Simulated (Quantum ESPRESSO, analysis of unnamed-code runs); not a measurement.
**Vibrations at H_i in CaWO4 (I4_1/a) from displaced atoms (Quantum ESPRESSO)**

Aim: the highest vibrational modes at H_i in CaWO4 (I4_1/a), charge +1, from forces under small displacements. Model: a cell of 48 host atoms with 1 H put in.

Program: Quantum ESPRESSO 7.5. Level of theory: Quantum ESPRESSO plane-wave DFT, PBEsol, GBRV 1.5 PBEsol potentials; relaxation and finite-displacement force constants of a defect supercell. Results are calculated unless marked as measured.

## 1. The starting structure

The cell holds 49 atoms: 8 Ca, 8 W, 32 O and 1 H. Its edges and angles: a = 7.384 Å, b = 7.384 Å, c = 11.224 Å, α = 90.0°, β = 90.0°, γ = 90.0°. It derives from CaWO4. Nearest the centre at fractional (0.272, 0.349, 0.293): H49 at 0.04 Å, W9 at 0.89 Å, O29 at 0.91 Å, O37 at 2.22 Å, O33 at 2.24 Å, O25 at 2.31 Å, O19 at 2.66 Å, O46 at 2.70 Å. The cell carries charge +1.

The host's cell was relaxed beforehand at this level; the supercell's shortest repeat is 7.4 Å, and it is sampled at the zone centre.

## 2. Relaxation

Harmonic modes want a structure without forces; the start is slightly displaced and has no symmetry.

Input file pw.in:

```
&CONTROL
  calculation = 'relax'
  prefix = 'pwscf'
  outdir = './tmp'
  pseudo_dir = './pseudo'
  tprnfor = .true.
  disk_io = 'low'
  nstep = 90
  forc_conv_thr = 0.00047
  etot_conv_thr = 0.0001
/
&SYSTEM
  ibrav = 0
  A = 7.38440473
  nat = 49
  ntyp = 4
  ecutwfc = 45
  ecutrho = 360
  nbnd = 200
  occupations = 'smearing'
  smearing = 'fd'
  degauss = 0.00073499
  tot_charge = 1
  nosym = .true.
/
&ELECTRONS
  conv_thr = 5d-08
  electron_maxstep = 100
  mixing_beta = 0.5
/
&IONS
  ion_dynamics = 'bfgs'
/
ATOMIC_SPECIES
Ca    40.0780 ca_pbesol_v1.uspp.F.UPF
W    183.8400 w_pbesol_v1.2.uspp.F.UPF
O     15.9990 o_pbesol_v1.2.uspp.F.UPF
H      1.0080 h_pbesol_v1.4.uspp.F.UPF
CELL_PARAMETERS alat
   0.7071067812    0.7071067812    0.0000000000
  -0.7071067812    0.7071067812    0.0000000000
   0.0000000000    0.0000000000    1.5199462142
ATOMIC_POSITIONS alat
Ca     0.0015237834    0.3519404055    1.1368040868
Ca    -0.3540890696    0.7032671929    0.3771561514
Ca     0.3550770949    0.7080001128    0.3788700646
Ca    -0.0015443516    1.0647797624    1.1395239250
Ca     0.0008247089   -0.0023679968    0.7612559257
Ca    -0.3556366703    0.3545934620   -0.0019743104
Ca     0.3541250286    0.3530712748   -0.0022226222
Ca     0.0009056290    0.7067217385    0.7642272501
W      0.0011885441    0.3558563304    0.3787889440
W     -0.3532965071    0.7075310141    1.1399472912
W      0.3577644990    0.7047894204    1.1385750656
W      0.0028699460    1.0627150725    0.3827858045
W     -0.0020176482   -0.0005648577   -0.0029072678
W     -0.3553891953    0.3496973300    0.7601153045
W      0.3518574144    0.3528733150    0.7626225022
W      0.0044646834    0.7092470920    0.0005077332
O     -0.1106026424    0.1705480012    1.3833227454
O     -0.4632320724    0.5253458844    0.6272177401
O      0.2409875201    0.5245998310    0.6319736012
O     -0.1117158431    0.8771762165    1.3881451444
O      0.1093288371    0.5378055477    1.3854166475
O     -0.2437209758    0.8866296189    0.6236673788
O      0.4632935712    0.8880680206    0.6263196472
O      0.1148110124    1.2399427359    1.3895130336
O      0.1128576413    0.1827729395    0.5112078221
O     -0.2413611388    0.5370053627    1.2726741966
O      0.4660099361    0.5362780488    1.2718464562
O      0.1101308380    0.8922612392    0.5125215611
O     -0.1097505634    0.5245606012    0.5140791426
O     -0.4664495324    0.8755028084    1.2720337613
O      0.2442852875    0.8795088565    1.2751634288
O     -0.1107847551    1.2326155699    0.5151800600
O     -0.1711795310    0.2450715603    0.2438631407
O     -0.5265443855    0.5953517995    1.0024624773
O      0.1856376843    0.5959973404    1.0083733790
O     -0.1713170484    0.9469564589    0.2477254407
O      0.1703437119    0.4656570233    0.2476078159
O     -0.1859329932    0.8184317139    1.0095337645
O      0.5238418023    0.8218890050    1.0076903465
O      0.1705895568    1.1704506232    0.2456510847
O     -0.1848625336    0.4619860018    0.8911988503
O     -0.5353399398    0.8179915910    0.1325152056
O      0.1677292626    0.8156442656    0.1315098189
O     -0.1816145348    1.1744560526    0.8922092757
O      0.1816540708    0.2413034107    0.8929099041
O     -0.1710775370    0.5929290572    0.1350296928
O      0.5360573696    0.5973037574    0.1331087211
O      0.1824258340    0.9502570029    0.8920831314
H     -0.0574812418    0.4349862732    0.4483577142
K_POINTS gamma
```

On the command line:

```bash
> OMP_NUM_THREADS=1 mpirun -n 4 pw.x -in pw.in > pw.out
```

The log of the run:

```text
[shortened: banners, details of potentials and solvers, and blank lines are left out]
     gamma-point specific algorithms are used
     one sub-group per band group will be used
     scalapack distributed-memory algorithm (size of sub-group:  2*  2 procs)
     bravais-lattice index     =            0
     lattice parameter (alat)  =      13.9545  a.u.
     unit-cell volume          =    4130.2020 (a.u.)^3
     number of atoms/cell      =           49
     number of atomic types    =            4
     number of electrons       =       384.00
     number of Kohn-Sham states=          200
     kinetic-energy cutoff     =      45.0000  Ry
     charge density cutoff     =     360.0000  Ry
     scf convergence threshold =      5.0E-08
     mixing beta               =       0.5000
     number of iterations used =            8  plain     mixing
     energy convergence thresh.=      1.0E-04
     force convergence thresh. =      4.7E-04
     Exchange-correlation= SLA  PW   PSX  PSC
                           (   1   4  10   8   0   0   0)
     nstep                     =           90
     crystal axes: (cart. coord. in units of alat)
               a(1) = (   0.707107   0.707107   0.000000 )
               a(2) = (  -0.707107   0.707107   0.000000 )
               a(3) = (   0.000000   0.000000   1.519946 )
     PseudoPot. # 1 for Ca read from file:
     ca_pbesol_v1.uspp.F.UPF
     Pseudo is Ultrasoft + core correction, Zval = 10.0
[...]
PseudoPot. # 2 for W  read from file:
     w_pbesol_v1.2.uspp.F.UPF
     Pseudo is Ultrasoft + core correction, Zval = 14.0
[...]
PseudoPot. # 3 for O  read from file:
     o_pbesol_v1.2.uspp.F.UPF
     Pseudo is Ultrasoft + core correction, Zval =  6.0
[...]
PseudoPot. # 4 for H  read from file:
     h_pbesol_v1.4.uspp.F.UPF
     Pseudo is Ultrasoft, Zval =  1.0
     atomic species   valence    mass     pseudopotential
     Ca               10.00    40.07800     Ca( 1.00)
     W                14.00   183.84000     W ( 1.00)
     O                 6.00    15.99900     O ( 1.00)
     H                 1.00     1.00800     H ( 1.00)
     No symmetry found
     site n.     atom                  positions (alat units)
         1        Ca     tau(   1) = (   0.0015238   0.3519404   1.1368041  )
         2        Ca     tau(   2) = (  -0.3540891   0.7032672   0.3771562  )
         3        Ca     tau(   3) = (   0.3550771   0.7080001   0.3788701  )
         4        Ca     tau(   4) = (  -0.0015444   1.0647798   1.1395239  )
[...]
number of k points=     1  Fermi-Dirac smearing, width (Ry)=  0.0007
                       cart. coord. in units 2pi/alat
        k(    1) = (   0.0000000   0.0000000   0.0000000), wk =   2.0000000
     Dense  grid:   238091 G-vectors     FFT dimensions: (  90,  90, 135)
     Smooth grid:    84230 G-vectors     FFT dimensions: (  60,  60,  96)
     Check: negative core charge=   -0.000001
     starting charge     384.1560, renormalised to     384.0000
     Self-consistent Calculation
     iteration #  1     ecut=    45.00 Ry     beta= 0.50
     total energy              =   -2899.17467517 Ry
     estimated scf accuracy    <      18.65533632 Ry
     iteration #  2     ecut=    45.00 Ry     beta= 0.50
     total energy              =   -2902.10850255 Ry
     estimated scf accuracy    <      27.07771427 Ry
     iteration #  3     ecut=    45.00 Ry     beta= 0.50
     total energy              =   -2906.66579798 Ry
     estimated scf accuracy    <       2.39564606 Ry
[...]
estimated scf accuracy    <       0.00044937 Ry
[... 491 further cycles ...]
     iteration #  6     ecut=    45.00 Ry     beta= 0.50
     total energy              =   -2908.89969286 Ry
     estimated scf accuracy    <          2.1E-09 Ry
     iteration #  7     ecut=    45.00 Ry     beta= 0.50
     total energy              =   -2908.89969286 Ry
     estimated scf accuracy    <          1.6E-09 Ry
     iteration #  8     ecut=    45.00 Ry     beta= 0.50
     End of self-consistent calculation
          k = 0.0000 0.0000 0.0000 ( 10507 PWs)   bands (ev):
   -66.5738 -66.2191 -66.1315 -66.0429 -66.0008 -65.9808 -65.9272 -65.8989
   -31.0257 -30.9610 -30.9192 -30.6409 -30.6297 -30.6081 -30.5898 -30.5350
   -30.5229 -30.4578 -30.4529 -30.4405 -30.4172 -30.4130 -30.4115 -30.3965
   -30.3914 -30.3847 -30.3420 -30.3390 -30.3288 -30.3160 -30.3095 -30.3014
[...]
the Fermi energy is     9.5263 ev
!    total energy              =   -2908.89969286 Ry
     estimated scf accuracy    <          3.6E-10 Ry
     smearing contrib. (-TS)   =       0.00000000 Ry
     internal energy E=F+TS    =   -2908.89969286 Ry
     The total energy is F=E-TS. E is the sum of the following terms:
     one-electron contribution =    -917.63531139 Ry
     hartree contribution      =     637.74585176 Ry
     xc contribution           =    -652.69578937 Ry
     ewald contribution        =   -1976.31444386 Ry
     convergence has been achieved in   8 iterations
     Forces acting on atoms (cartesian axes, Ry/au):
     atom    1 type  1   force =    -0.00011804   -0.00010054   -0.00004830
     atom    2 type  1   force =    -0.00008162   -0.00001860    0.00021075
     atom    3 type  1   force =    -0.00018974    0.00010315    0.00001365
     atom    4 type  1   force =     0.00021743   -0.00008575   -0.00032383
[...]
Total force =     0.001877     Total SCF correction =     0.000077
     Energy error            =      7.9E-06 Ry
     Gradient error          =      5.4E-04 Ry/Bohr
     number of scf cycles    =  54
     number of bfgs steps    =  52
     energy             old  =   -2908.8996850061 Ry
     energy             new  =   -2908.8996928590 Ry
     CASE: energy            _new < energy            _old
     new trust radius        =       0.0020120570 bohr
     new conv_thr            =       0.0000000005 Ry
ATOMIC_POSITIONS (alat)
Ca               0.0046127898        0.3547099867        1.1376745923
Ca              -0.3409139866        0.7032499257        0.3744138174
Ca               0.3534967479        0.7106447682        0.3798549644
Ca              -0.0045051208        1.0617100244        1.1422987458
[...]
Check: negative core charge=   -0.000001
     Self-consistent Calculation
     iteration #  1     ecut=    45.00 Ry     beta= 0.50
     total energy              =   -2908.89969676 Ry
     estimated scf accuracy    <       0.00000397 Ry
     iteration #  2     ecut=    45.00 Ry     beta= 0.50
     total energy              =   -2908.89969710 Ry
     estimated scf accuracy    <       0.00000080 Ry
     iteration #  3     ecut=    45.00 Ry     beta= 0.50
     total energy              =   -2908.89969723 Ry
     estimated scf accuracy    <       0.00000039 Ry
[...]
estimated scf accuracy    <       0.00000003 Ry
     iteration #  5     ecut=    45.00 Ry     beta= 0.50
     total energy              =   -2908.89969731 Ry
     estimated scf accuracy    <       0.00000001 Ry
     iteration #  6     ecut=    45.00 Ry     beta= 0.50
     total energy              =   -2908.89969731 Ry
     estimated scf accuracy    <          9.4E-10 Ry
     iteration #  7     ecut=    45.00 Ry     beta= 0.50
     End of self-consistent calculation
          k = 0.0000 0.0000 0.0000 ( 10507 PWs)   bands (ev):
   -66.5746 -66.2189 -66.1320 -66.0435 -66.0012 -65.9805 -65.9272 -65.8992
   -31.0259 -30.9605 -30.9194 -30.6407 -30.6295 -30.6081 -30.5901 -30.5354
   -30.5236 -30.4584 -30.4534 -30.4412 -30.4176 -30.4133 -30.4117 -30.3964
   -30.3912 -30.3844 -30.3422 -30.3389 -30.3288 -30.3163 -30.3100 -30.3017
[...]
the Fermi energy is     9.5262 ev
!    total energy              =   -2908.89969731 Ry
     estimated scf accuracy    <          3.8E-10 Ry
     smearing contrib. (-TS)   =       0.00000000 Ry
     internal energy E=F+TS    =   -2908.89969731 Ry
     The total energy is F=E-TS. E is the sum of the following terms:
     one-electron contribution =    -917.59679427 Ry
     hartree contribution      =     637.72643550 Ry
     xc contribution           =    -652.69466310 Ry
     ewald contribution        =   -1976.33467544 Ry
     convergence has been achieved in   7 iterations
     Forces acting on atoms (cartesian axes, Ry/au):
     atom    1 type  1   force =    -0.00005224   -0.00017725   -0.00004034
     atom    2 type  1   force =    -0.00007041   -0.00002617    0.00014679
     atom    3 type  1   force =    -0.00017041    0.00013935   -0.00007127
     atom    4 type  1   force =     0.00016929   -0.00006563   -0.00030985
[...]
Total force =     0.001561     Total SCF correction =     0.000058
     Energy error            =      4.4E-06 Ry
     Gradient error          =      4.5E-04 Ry/Bohr
     bfgs converged in  55 scf cycles and  53 bfgs steps
     (criteria: energy <  1.0E-04 Ry, force <  4.7E-04 Ry/Bohr)
     End of BFGS Geometry Optimization
     Final energy             =   -2908.8996973077 Ry
Begin final coordinates
ATOMIC_POSITIONS (alat)
Ca               0.0046127898        0.3547099867        1.1376745923
Ca              -0.3409139866        0.7032499257        0.3744138174
Ca               0.3534967479        0.7106447682        0.3798549644
Ca              -0.0045051208        1.0617100244        1.1422987458
[...]
End final coordinates
   JOB DONE.
```

The job ended after 32 min (4 MPI ranks of Arm Neoverse V2, shared host; peak memory 2.1 GiB; 2.2 h of CPU time).

Step by step (22 of 55):

| step | energy less that of the first step (eV) |
| --- | --- |
| 0 | 0.0000 |
| 3 | -19.9589 |
| 5 | -21.1656 |
| 8 | -22.2779 |
| 10 | -22.8921 |
| 13 | -23.3828 |
| 15 | -23.7489 |
| 18 | -24.3239 |
| 21 | -24.6108 |
| 23 | -24.7264 |
| 26 | -24.8282 |
| 28 | -24.8688 |
| 31 | -24.9008 |
| 33 | -24.9158 |
| 36 | -24.9302 |
| 39 | -24.9386 |
| 41 | -24.9417 |
| 44 | -24.9454 |
| 46 | -24.9469 |
| 49 | -24.9481 |
| 51 | -24.9484 |
| 54 | -24.9487 |

The atoms that moved most (Å):

| atom | dx | dy | dz | length |
| --- | --- | --- | --- | --- |
| H49 | -0.794 | -0.316 | 0.816 | 1.181 |
| W9 | 0.191 | -0.222 | -0.315 | 0.430 |
| O29 | 0.110 | -0.226 | -0.162 | 0.299 |
| W14 | -0.073 | 0.112 | 0.218 | 0.256 |
| O23 | -0.022 | 0.237 | 0.078 | 0.251 |
| O42 | -0.093 | 0.161 | 0.068 | 0.198 |
| O37 | 0.171 | 0.029 | -0.091 | 0.196 |
| O41 | 0.040 | 0.110 | 0.089 | 0.147 |

First to last step the energy falls by 24.949 eV; the largest move, 1.18 Å, is that of H49.

## 3. Displaced atoms

Forces at +u and −u give one row of force constants by a central difference; the threshold is tighter, since small differences of forces are read.

3 atoms, the light atom and those nearest to it (O23, O29 and H49) are moved by ±0.015 Å along x, y and z, one at a time: 18 runs. The first:

Input file pw.in:

```
&CONTROL
  calculation = 'scf'
  prefix = 'pwscf'
  outdir = './tmp'
  pseudo_dir = './pseudo'
  tprnfor = .true.
  disk_io = 'low'
/
&SYSTEM
  ibrav = 0
  A = 7.38440473
  nat = 49
  ntyp = 4
  ecutwfc = 45
  ecutrho = 360
  nbnd = 200
  occupations = 'smearing'
  smearing = 'fd'
  degauss = 0.00073499
  tot_charge = 1
  nosym = .true.
/
&ELECTRONS
  conv_thr = 1d-09
  electron_maxstep = 100
  mixing_beta = 0.5
  startingpot = 'file'
  startingwfc = 'file'
/
ATOMIC_SPECIES
Ca    40.0780 ca_pbesol_v1.uspp.F.UPF
W    183.8400 w_pbesol_v1.2.uspp.F.UPF
O     15.9990 o_pbesol_v1.2.uspp.F.UPF
H      1.0080 h_pbesol_v1.4.uspp.F.UPF
CELL_PARAMETERS alat
   0.7071067812    0.7071067812    0.0000000000
  -0.7071067812    0.7071067812    0.0000000000
   0.0000000000    0.0000000000    1.5199462142
ATOMIC_POSITIONS alat
Ca     0.0046127898    0.3547099867    1.1376745923
Ca    -0.3409139867    0.7032499257    0.3744138174
[... 6 atom lines left out ...]
W      0.0270911212    0.3257741063    0.3361833342
[... 15 atom lines left out ...]
O      0.1121731035    0.1709520563    0.4985638189
[... 3 atom lines left out ...]
O     -0.0948367881    0.4939753040    0.4921126770
[... 3 atom lines left out ...]
O     -0.1720797512    0.2315360991    0.2315290208
[... 3 atom lines left out ...]
O      0.1934678743    0.4695912479    0.2353231800
[... 11 atom lines left out ...]
H     -0.1649539138    0.3921646393    0.5588235379
K_POINTS gamma
```

The log of the run:

```text
[shortened: banners, details of potentials and solvers, and blank lines are left out]
[banner, memory and clock lines left out]
     gamma-point specific algorithms are used
     one sub-group per band group will be used
     bravais-lattice index     =            0
     lattice parameter (alat)  =      13.9545  a.u.
     unit-cell volume          =    4130.2020 (a.u.)^3
     number of atoms/cell      =           49
     number of atomic types    =            4
     number of electrons       =       384.00
     number of Kohn-Sham states=          200
     kinetic-energy cutoff     =      45.0000  Ry
     charge density cutoff     =     360.0000  Ry
     scf convergence threshold =      1.0E-09
     mixing beta               =       0.5000
     number of iterations used =            8  plain     mixing
     Exchange-correlation= SLA  PW   PSX  PSC
                           (   1   4  10   8   0   0   0)
     crystal axes: (cart. coord. in units of alat)
[...]
Check: negative core charge=   -0.000001
     The initial density is read from file :
     ./tmp/pwscf.save/charge-density
     Self-consistent Calculation
     iteration #  1     ecut=    45.00 Ry     beta= 0.50
     total energy              =   -2908.89474035 Ry
     estimated scf accuracy    <       0.02628095 Ry
     iteration #  2     ecut=    45.00 Ry     beta= 0.50
[...]
total energy              =   -2908.89959473 Ry
     estimated scf accuracy    <          6.2E-09 Ry
     iteration # 12     ecut=    45.00 Ry     beta= 0.50
[...]
k = 0.0000 0.0000 0.0000 ( 10507 PWs)   bands (ev):
   -66.5676 -66.2182 -66.1493 -66.0467 -66.0022 -65.9802 -65.9292 -65.8990
[...]
the Fermi energy is     9.5258 ev
!    total energy              =   -2908.89959473 Ry
     estimated scf accuracy    <          5.5E-10 Ry
[...]
convergence has been achieved in  12 iterations
     Forces acting on atoms (cartesian axes, Ry/au):
     atom    1 type  1   force =     0.00000279   -0.00025132    0.00001713
[...]
Total force =     0.013440     Total SCF correction =     0.000094
```

Wall time 41 s (4 MPI ranks); peak memory 1.8 GiB; 2.7 min of CPU time.

Force on H49 when it is itself moved (eV/Å):

| move | Fx | Fy | Fz |
| --- | --- | --- | --- |
| −x | 0.1617 | 0.1006 | -0.1304 |
| +x | -0.1540 | -0.1222 | 0.1396 |
| −y | 0.1068 | 0.1683 | -0.0947 |
| +y | -0.1164 | -0.1986 | 0.1140 |
| −z | -0.1340 | -0.1143 | 0.1666 |
| +z | 0.1360 | 0.0940 | -0.1644 |

The 18 runs took 12 min together.

## 4. The modes

The force constants among the moved atoms are symmetrised, corrected on the diagonal by the sum over all atoms, weighted by the masses and diagonalised.

Frequencies (cm⁻¹): 233, 248, 303, 335, 617, 714, 755, 1237, 2772.

The highest, neighbours within 1.3 cm⁻¹ together:

| mode (cm⁻¹) | modes | mostly on | share |
| --- | --- | --- | --- |
| 2772 | 1 | H49 | 0.94 |
| 1237 | 1 | H49 | 0.91 |
| 755 | 1 | O23 | 0.98 |
| 714 | 1 | H49 | 0.89 |
| 617 | 1 | O29 | 0.97 |
| 335 | 1 | 2 O atoms | 0.95 |
| 303 | 1 | O23 | 0.82 |
| 248 | 1 | O29 | 0.75 |

With one mass changed (modes that lie mostly on that atom and can be followed):

| atom | new mass (u) | mode (cm⁻¹) | with the new mass (cm⁻¹) | old over new |
| --- | --- | --- | --- | --- |
| H49 | 2.014 | 2772 | 2018 | 1.373 |
| H49 | 2.014 | 1237 | 919 | 1.346 |
| H49 | 2.014 | 714 | 533 | 1.340 |

## 5. What came out

```yaml
atoms_displaced: 3
highest_modes: 2772, 1237, 755, 714 cm⁻¹
highest_mode_lies_on: H49, share 0.94
```

**Reading.** The highest mode lies at 2772 cm⁻¹, with a share of 0.94 on H49. In the relaxed cell the nearest neighbours of H49 are O29 at 1.04 Å, O23 at 1.56 Å and W9 at 2.23 Å. A mass of 2.01 u on H49 moves the 2772 cm⁻¹ mode to 2018 cm⁻¹, a ratio of 1.373 against 1.414 for the atom alone on a fixed wall. The host's spectrum isn't part of this session; modes inside it are discrete here only because the other atoms are held. The runs told in this session's steps took 44 min of wall time together, on 4 MPI ranks. Limits: harmonic modes at zero temperature, one cell at the zone centre, and PBEsol's own bond lengths, which move frequencies by a few per cent; hydrogen in a bridge or a short hydrogen bond is strongly anharmonic, and modes on the outer displaced atoms depend on the cut.

[Logs are printed without paths, hosts, clocks, repeated set-up lines and the standing remarks that a program may print on its own settings, such as how far it seeks lower states.]

[Hosts, paths, dates, database ids (printed as entryN), source tags and the programs' standing remarks are cut or masked in the printed files.]
